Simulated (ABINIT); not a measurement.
### Aluminum (Fm-3m): electron-phonon coupling

The structure is cubic, space group Fm-3m (No. 225). The conventional cell has a = 3.981 Å, b = 3.981 Å, c = 3.981 Å, α = 90.00°, β = 90.00°, γ = 90.00°. Nearest to Al lie 12 Al at 2.82 Å.

```xyz
1
Lattice="0.0000 1.9906 1.9906 1.9906 0.0000 1.9906 1.9906 1.9906 0.0000" Properties=species:S:1:pos:R:3 pbc="T T T"
Al    0.0000    0.0000    0.0000
```

```yaml
method: DFT LDA, scalar-relativistic, plane waves, PseudoDojo norm-conserving pseudopotentials
program: ABINIT 10.8.3
settings_of_one_run: cutoff 16 Ha, 12×12×12 k-mesh, nonlocal form Legendre, Gaussian occupations, smearing width 0.01 Ha, tolvrs 1.00e-10, 4×4×4 q-mesh
notes: The program’s warnings: ASR/=0 not allowed with q/=0 => ASR reset to 0 locally 
. These are harmonic frequencies at zero temperature: anharmonic shifts and linewidths and thermal expansion are left out. In a metal the frequencies hang on the k mesh and the smearing, most of all near Kohn anomalies.
space_group_after_relaxation: Fm-3m
volume_per_atom: 15.8 Å³
q_mesh: 4×4×4
lowest_mode_on_the_q_mesh_acoustic_ones_at_the_zone_centre_apart: 114.6 cm⁻¹
zero_point_energy_per_atom: 39.8 meV
heat_capacity_at_300_k: 22.7 J/(mol atoms K)
vibrational_entropy_at_300_k: 26.7 J/(mol atoms K)
electron_phonon_coupling_constant: 0.447
logarithmic_mean_frequency_weighted_by_the_coupling: 328.9 K
density_of_states_at_the_fermi_level: 0.372 states/eV/cell
imaginary_modes_on_the_q_mesh: none
```

These meshes don't fix the electron-phonon coupling of Aluminum (Fm-3m): λ on the q mesh runs from 0.45 to 0.57 with the way of summing. Aluminum (Fm-3m) is dynamically stable on the 4×4×4 mesh; its spectrum reaches 339 cm⁻¹.

Wall times in the study that this comes from, which may hold more runs than are used here (ABINIT, LDA, Al, 1 atom), on shared hosts:

| run | k-mesh | cutoff | q-mesh | hardware | runs | wall time |
| --- | --- | --- | --- | --- | --- | --- |
| single point | 8×8×8 | 16 Ha | – | 2 MPI ranks of Intel Xeon Platinum 8259CL at 2.50GHz (Skylake/Cascade Lake) | 1 | 2.5 s |
| relax cell and atoms | 12×12×12 | 21 Ha | – | 2 MPI ranks of Intel Xeon Platinum 8259CL at 2.50GHz (Skylake/Cascade Lake) | 1 | 30 s |
| single point | 12×12×12 | 16 Ha | – | 2 MPI ranks of Intel Xeon Platinum 8259CL at 2.50GHz (Skylake/Cascade Lake) | 1 | 4.3 s |
| zone-centre linear response | 12×12×12 | 16 Ha | – | 2 MPI ranks of Intel Xeon Platinum 8259CL at 2.50GHz (Skylake/Cascade Lake) | 1 | 8.5 s |
| phonons by linear response | 12×12×12 | 16 Ha | 4×4×4 | 2 MPI ranks of Intel Xeon Platinum 8259CL at 2.50GHz (Skylake/Cascade Lake) | 1 | 8.2 min |
| phonon dispersion | 12×12×12 | 16 Ha | 4×4×4 | 1 thread of Intel Xeon Platinum 8259CL at 2.50GHz (Skylake/Cascade Lake) | 1 | 0.72 s |
| phonon density of states | 12×12×12 | 16 Ha | 4×4×4 | 1 thread of Intel Xeon Platinum 8259CL at 2.50GHz (Skylake/Cascade Lake) | 1 | 0.97 s |
| non-self-consistent bands | 24×24×24 | 16 Ha | – | 2 MPI ranks of Intel Xeon Platinum 8259CL at 2.50GHz (Skylake/Cascade Lake) | 1 | 14 s |
| electron-phonon coupling | 24×24×24 | 16 Ha | 4×4×4 | 2 MPI ranks of Intel Xeon Platinum 8259CL at 2.50GHz (Skylake/Cascade Lake) | 3 | 1.7 to 3 min each |

Each time is that of one step. Some steps read the files of earlier runs, which need not all be listed here.

[Host names and launcher messages were left out of these logs when they were recorded.]

[Logs are printed without paths, hosts, clocks, repeated set-up lines and the standing remarks that a program may print on its own settings, such as how far it seeks lower states.]

[Hosts, paths, dates, database ids (printed as entryN), source tags and the programs' standing remarks are cut or masked in the printed files.]
